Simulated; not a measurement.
# H_i (6-fold void) in Na3ScF6 (P2_1/c), charge −1, part 2 of 2

Aim: the structure, spin and electronic states of H_i (6-fold void) in Na3ScF6 (P2_1/c) with charge −1. The model is a cell of 80 host atoms with 1 H put in.

Plane-wave PAW DFT, LDA; relaxation and single points of a defect supercell at fixed charge in a uniform background.

So far: The starting structure; Relaxing the atoms, LDA.

## 3. Single point

Level of this step: plane-wave PAW DFT, LDA; single point of a charged defect supercell on the structure relaxed with LDA.

This run also reports how far each state near the gap is spread.

File qm1.point/input.yaml:

```yaml
crystal:
  checkpoint: "../qm1.relax_smeared.run"
  host: checkpoint
total_charge: -1
basis:
  ecutwfc: 420
  xc_grid: 2
hamiltonian:
  xc: lda
kpoints:
  mp_grid: { grid: [1, 1, 1] }
scf:
  occupations: { method: fermi_dirac, width: 0.01 }
  max_iter: 80
output:
  forces: true
  eigenvalues: true
  charged_corrections:
    epsilon: [2.12, 2.1, 2.11]
    static_epsilon: [[7.51, 0.0, -5.63], [0.0, 7.03, 0.0], [-5.63, 0.0, 29.1]]
    defect_position: [0.24675, 0.2619, 0.075462]
  eigenstates: { localisation: true }
  populations: true
  band_densities: [{ bands: [v1, v1] }, { bands: [c1, c1] }]
  write_density: true
  write_potential: true
  volumetric_format: npy
  elf: true
checkpoint:
  write: "../qm1.point.run"
  compress: false
  write_wavefunctions: false
  write_every: 100000
```

Launch:

```bash
dft run input.yaml --threads 4 --pin off --max-ram 7536MiB --backend cpu --events-out ev --progress --plain --runs-dir out
```

Numbers of over 12 decimals in the logs are rounded to 6 here.

Output:

```text
[...]
crystal.checkpoint: the structure is that of <dir>, a `relax` run, at its step 12: its result, under lda at a charge of -1 e; 81 atoms read, 0 with a starting moment; no density is read with it (checkpoint.read); crystal.structure_sha256 for this input is
[...]
Crystal: 81 atoms, lattice volume = 970.464 Å³
Basis set: ecut = 420 eV, 18977 PW (Γ), exchange–correlation on 200×144×200 points (8 copies of the dense FFT grid, shifted against one another)
Bands: 402, of which v1, the nominal top of the filled ones, is band 321 counted from 1 (320 counted from 0)
Symmetry: 1 space group operations
[...]
k-points: 1
[...]
SCF iter   1: F=—  HF=-90149.335300 eV  |F-HF|=—  |Δ(HF+E_count)|=         —  Δρ=2.48e-2  dr2=4.15e0  ethr=1.77e-3  ⟨swp⟩=6.0  Hψ=1511  notcnv=0  defer=47
[...]
SCF iter  10: F=-90147.985104 eV  HF=-90147.985104 eV  |F-HF|=1.44e-9  |Δ(HF+E_count)|=   2.53e-8  Δρ=9.89e-7  dr2=7.66e-9  ethr=1.56e-11  ⟨swp⟩=7.0  Hψ=1920  notcnv=0
SCF 1 converged in 10 iterations: F = -90147.985104 eV  dr2 = 7.66e-9
[...]
SCF converged after 10 iterations
Free energy (F): -90147.985104 eV
[...]
Internal energy: -90147.985104 eV  (E = F + TS)
E sigma→0 (E₀):  -90147.985104 eV
Fermi energy:    6.640725 eV
[...]
--- Forces (eV/Å), atoms counted from 1 ---
  atom   1  Na     0.00064240     0.00011813     0.00034883
  atom   2  Na    -0.00051293     0.00010494     0.00013278
  [... 3 atoms left out ...]
  atom   6  Na    -0.00057456    -0.00039812    -0.00068779
  [... 7 atoms left out ...]
  atom  14  Na    -0.00038541    -0.00063967     0.00162559
  [... 7 atoms left out ...]
  atom  22  Na     0.00062928    -0.00006966    -0.00028388
  [... 4 atoms left out ...]
  atom  27  Sc    -0.00179968     0.00156117     0.00005616
  [... 5 atoms left out ...]
  atom  33  F     -0.00013163     0.00126061     0.00013363
  [... 7 atoms left out ...]
  atom  41  F      0.00137251     0.00016582     0.00117236
  [... 15 atoms left out ...]
  atom  57  F     -0.00010565    -0.00031688     0.00005459
  [... 15 atoms left out ...]
  atom  73  F      0.00007294     0.00006072     0.00016288
  [... 5 atoms left out ...]
  atom  79  F      0.00022048    -0.00061836    -0.00025348
  [... 1 atom left out ...]
  atom  81  H      0.00081220    -0.00027998     0.00032107
  max |Σ_I F_I| component: 1.23e-5 eV/Å
--- Charged-cell corrections in eV (Makov–Payne, q = -1.000 e, ε = [2.120, 2.100, 2.110] of the electrons, [[7.510, 0.000, -5.630], [0.000, 7.030, 0.000], [-5.630, 0.000, 29.100]] with the ions) ---
[...]
F Makov-Payne    = n/a  (the rows are of the electrons' constant alone; dft place-levels tells what screens the charge)
[...]
--- Band table (eV) ---
[...]
--- Löwdin populations: 81 sites ---
  site symbol       q [e]
     0     Na      8.2261
     1     Na      8.2272
  [... 3 atoms left out ...]
     5     Na      8.2400
  [... 7 atoms left out ...]
    13     Na      8.2534
  [... 7 atoms left out ...]
    21     Na      8.2453
  [... 4 atoms left out ...]
    26     Sc      9.8141
  [... 5 atoms left out ...]
    32      F      7.5540
  [... 7 atoms left out ...]
    40      F      7.6074
  [... 15 atoms left out ...]
    56      F      7.5964
  [... 15 atoms left out ...]
    72      F      7.5615
  [... 5 atoms left out ...]
    78      F      7.5789
  [... 1 atom left out ...]
    80      H      1.4046
  spilling = 0.002673 (of n_electrons = 642.000000)
--- Band densities, each state counted as filled ---
  window                                       electrons  max residual (eV)  cut levels
  bands: [v1, v1]                               2.000000             2.9e-9           0
  bands: [c1, c1]                               2.000000             1.3e-4           0
```

Run time: 20 s. Hardware: 4 threads of Arm Neoverse V1, shared host; peak memory 1.5 GiB; 75 s of CPU time.

States next to the filling edge at the first k-point, on the run's own zero (eigenstates.tsv). The participation number counts the atoms that a state is spread over, of 81; bands count from 0.

```
spin  band  energy (eV)  occupation  participation  largest share on  share
both   315        1.492        2.00            4.0               F51   0.44
both   316        1.551        2.00            5.6               F57   0.34
both   317        1.595        2.00            4.3               F35   0.40
both   318        1.716        2.00            5.7               F51   0.29
both   319        2.114        2.00            3.4               F35   0.43
both   320        4.850        2.00            2.5               H81   0.62
both   321        8.432        0.00           63.8              Sc25   0.05
both   322        8.559        0.00            1.8              Sc26   0.73
both   323        8.601        0.00            4.2              Sc26   0.37
both   324        8.614        0.00            4.5              Sc26   0.33
both   325        8.619        0.00            4.2              Sc26   0.43
```

Under LDA at the zone centre alone, the highest filled state is spread over 2 of 81 atoms, and the lowest empty one, 3.58 eV above it, is spread over 64 of 81 atoms.

Löwdin populations of the atoms near the centre, and their excess over far atoms of the same element, which can also hold differences between inequivalent host sites (the log counts sites from 0):

```csv
atom,distance from the centre (Å),electrons,excess
H81,0.91,1.405,-
Na6,1.65,8.240,0.016
Na22,1.87,8.245,0.022
F73,2.01,7.561,-0.012
F33,2.24,7.554,-0.019
F41,2.42,7.607,0.034
Sc27,2.50,9.814,0.099
F57,2.64,7.596,0.023
```

Smooth density of the highest filled band in the ac plane at fractional y = 0.262, through the centre, with atoms of Na and Sc and F and H within 0.45 Å of it.

Values in Å⁻³, 13 rows by 16 columns, each cell a mean:
```
0.00 0.00 0.00 0.01 0.01 0.00 0.00 0.00 0.00 0.00 0.00 0.00 0.00 0.00 0.00 0.00
0.00 0.00 0.00 0.00 0.00 0.00 0.00 0.00 0.00 0.00 0.00 0.00 0.00 0.00 0.00 0.00
0.00 0.00 0.00 0.00 0.00 0.00 0.00 0.00 0.00 0.00 0.00 0.00 0.00 0.00 0.00 0.00
0.00 0.00 0.00 0.00 0.00 0.00 0.00 0.00 0.00 0.00 0.00 0.00 0.00 0.00 0.00 0.00
0.00 0.00 0.00 0.00 0.00 0.00 0.00 0.00 0.00 0.00 0.00 0.00 0.00 0.00 0.00 0.00
0.00 0.00 0.00 0.00 0.00 0.00 0.00 0.00 0.00 0.00 0.00 0.00 0.00 0.00 0.00 0.00
0.00 0.00 0.00 0.00 0.00 0.00 0.00 0.00 0.00 0.00 0.00 0.00 0.00 0.00 0.00 0.00
0.00 0.00 0.00 0.00 0.00 0.00 0.00 0.00 0.00 0.00 0.00 0.00 0.00 0.00 0.00 0.00
0.00 0.00 0.00 0.00 0.00 0.00 0.00 0.00 0.01 0.01 0.00 0.00 0.00 0.00 0.00 0.00
0.00 0.00 0.00 0.00 0.00 0.00 0.00 0.04 0.06 0.00 0.00 0.00 0.00 0.00 0.00 0.00
0.00 0.00 0.00 0.00 0.01 0.07 0.09 0.02 0.00 0.00 0.00 0.00 0.00 0.00 0.00 0.00
0.00 0.00 0.00 0.01 0.17 0.32 0.07 0.00 0.00 0.00 0.00 0.00 0.00 0.00 0.00 0.00
0.00 0.00 0.00 0.05 0.14 0.06 0.00 0.00 0.00 0.00 0.00 0.00 0.00 0.00 0.00 0.00
```
Columns run along a (14.4 Å), rows up along c (14.4 Å). Atoms in or near the plane, at fractional coordinates: Na at (0.36, 0.37), Na at (0.85, 0.86), Na at (0.15, 0.64), Na at (0.63, 0.13), Na at (0.25, 0.50), Na at (0.75, 0.00), Sc at (0.00, 0.75), Sc at (0.48, 0.24), F at (0.11, 0.26), F at (0.62, 0.76), F at (0.39, 0.74), F at (0.89, 0.23), F at (0.35, 0.91), F at (0.84, 0.40) and more.

Smooth density of the lowest empty band in the ac plane at fractional y = 0.262, through the centre, with atoms of Na and Sc and F and H within 0.45 Å of it.

Ten steps, logarithmic in the rise over the least value, from '0' (0.000 Å⁻³) to '9' (0.060 Å⁻³), each cell a mean:
```
33333222111111111233321331232232232112233
33333333322210110233210123332123333222333
22345554332114521333222333311123332321232
01577654332024212332233331231133334422221
68997544332001222212333213531233122233213
99764443332233211002332112123332223334458
72133332223331354113332222332222233457898
00123234233311553133333333210002234578861
11221343343200112333334432011012345666531
23322223333211222211233320001223344544322
33321122322211221001233221112233334443333
33211012234312100012333222222222333333333
21121122132222111123332222110122333333333
10012222122332211122222211000123322112232
22223211123332331122221000001222123202332
23321110123323421122112210012210354123322
33211211233211111223367511122100222332212
32100012222221111235775112222112233221012
32211222221111001467542222111133322662123
33222110000000135662222221232333215741333
22222000000013455301222212323332001123333
22321000000245431012233221223332112333211
33322211000232100123333211112322112320001
33332221000000012233332122022244222100023
```
Columns run along a (14.4 Å), rows up along c (14.4 Å). Atoms in or near the plane, at fractional coordinates: Na at (0.36, 0.37), Na at (0.85, 0.86), Na at (0.15, 0.64), Na at (0.63, 0.13), Na at (0.25, 0.50), Na at (0.75, 0.00), Sc at (0.00, 0.75), Sc at (0.48, 0.24), F at (0.11, 0.26), F at (0.62, 0.76), F at (0.39, 0.74), F at (0.89, 0.23), F at (0.35, 0.91), F at (0.84, 0.40) and more.

ELF in the ac plane at fractional y = 0.262, through the centre, with atoms of Na and Sc and F and H within 0.45 Å of it. It is the smooth field of the valence electrons, not physical close to the nuclei.

Ten even steps from '0' (0.01) to '9' (0.99), each cell a mean:
```
00000000001100123210147887404554102442100
00000110000014676400377763002210000122100
21000000000367886201344200123420014555102
11210000004787751000000025787620253351011
56740000025775212343100378786201555300013
25510000001110257775102677741000110000155
54110013430015777762002553102332000111565
23310444530157877510000000257762001101443
44204544200356541011100014787630000000002
31014320000011001466410036764100000110013
00012332013453036775200133210000000000000
01467751253441367641000000013320000000000
26788612554301442100000002567530000122100
67774101210000123310000036776300025665102
44310123320003445400000156631001578873002
00014777630045343000001111100016887730000
00268886300255310002466300000047764112332
01577752000000000045356100000012211467762
02454102454100001564551100134200036767740
00000257774102322554213103555300478776300
10003678741279851000231045552001566531011
30015664204999841001100133100000110002565
10012210049998410000000013441024551047775
00000000147752000000003677731443521477631
```
Columns run along a (14.4 Å), rows up along c (14.4 Å). Atoms in or near the plane, at fractional coordinates: Na at (0.36, 0.37), Na at (0.85, 0.86), Na at (0.15, 0.64), Na at (0.63, 0.13), Na at (0.25, 0.50), Na at (0.75, 0.00), Sc at (0.00, 0.75), Sc at (0.48, 0.24), F at (0.11, 0.26), F at (0.62, 0.76), F at (0.39, 0.74), F at (0.89, 0.23), F at (0.35, 0.91), F at (0.84, 0.40) and more.

From the caveats of place-levels on the LDA run of this state at the zone centre alone, each cut to its opening words:

- charge −1: how wide its charge is, is not read beside other atoms or cores, and a band state would take no correction
- charge −1: its only k-point is the zone centre, where a defect's energies can be off by tenths of an eV or more
- charge −1: its displacements don't fall off away from the defect: farther atoms stand 0.049 Å off the host's places

## 4. Results

```
charge                                                                 : −1
total moment                                                           : none, the run has no spin polarisation
energy gained in the first finished relaxation of this state as set up : 3.48 eV, from the start as set up
largest displacement from the places given at the start                : 0.91 Å
neighbours of H81                                                      : Sc 1.92, Na 2.10, Na 2.14, F 2.23, F 2.29, Na 2.32 Å
correction by place-levels, image charge and alignment (LDA)           : 0.12 eV
highest filled state at the first k-point                              : spread over 2 of 81 atoms
lowest empty state at the first k-point                                : 3.58 eV above it, spread over 64 of 81 atoms
```

What this shows: At charge −1 the cell relaxes by 3.48 eV from its start (a figure that depends in part on that start) in its first finished relaxation; after the last one (LDA) atoms stand up to 0.91 Å from the places given at the start; at the first k-point the highest filled state is spread over 2 of 81 atoms and the lowest empty one lies 3.58 eV above it. place-levels (LDA) holds charge −1 at 0 μB, and puts (0/−1) at 4.02 eV above the valence top, with a gap of 7.12 eV. The energy fell by 3.484 eV from the randomly displaced start; against the sites as typed, H81 ends farthest off, by 0.91 Å, once the mean shift is taken out. H81 ends 0.91 Å from where it was put, so the defect's name tells the start alone. What this leaves open: sampling at the zone centre alone can move energies of charged and open-shell states by tenths of an eV or more in cells of this size; LDA makes the gap too small and tends to spread out bound carriers.

[Logs are printed without paths, hosts, clocks, repeated set-up lines and the standing remarks that a program may print on its own settings, such as how far it seeks lower states.]

[Hosts, paths, dates, database ids (printed as entryN), source tags and the programs' standing remarks are cut or masked in the printed files.]

[A defect's name tells the site on which it was built; relaxed atoms can leave that site.]

[For some hosts the program warned that the k-mesh of the response run may be too coarse for force constants and the static dielectric constant; such warnings are not shown here.]
